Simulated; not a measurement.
# Reading EPR parameters

A crystal has the composition LuMO3, where M is a 3d element. A calculation (PBEsol+U, spin-orbit coupling in second variation) gives:

```
S                                : 5/2
g, averaged over the cell's ions : 2.0100, 2.0101, 2.0107
D, with anisotropic exchange     : -0.204 cm⁻¹ (-6.11 GHz)
E                                : -228 MHz
moment in its sphere             : 3.81 μB
```

Q: Name the magnetic ion and its oxidation state.

The crystal is LuFeO3, space group Pnma. The spin sits on Fe, with 6 O at 2.00 to 2.02 Å round it. With the usual charges of the other elements M must be +3. The high-spin ion of that charge with S = 5/2 in this row is Fe³⁺ high-spin d⁵. Low-spin ions are left aside. The shift from the free-electron value is small, as for a half-filled shell without orbital momentum.

Run time: 3 min on 4 threads of Arm Neoverse V1, shared host (SCF and magnetic anisotropy, PBEsol+U, spin-polarised, LuFeO3, 20 atoms, k-mesh 3×2×3, cutoff 420 eV).

[Logs are printed without paths, hosts, clocks, repeated set-up lines and the standing remarks that a program may print on its own settings, such as how far it seeks lower states.]

[Hosts, paths, dates, database ids (printed as entryN), source tags and the programs' standing remarks are cut or masked in the printed files.]
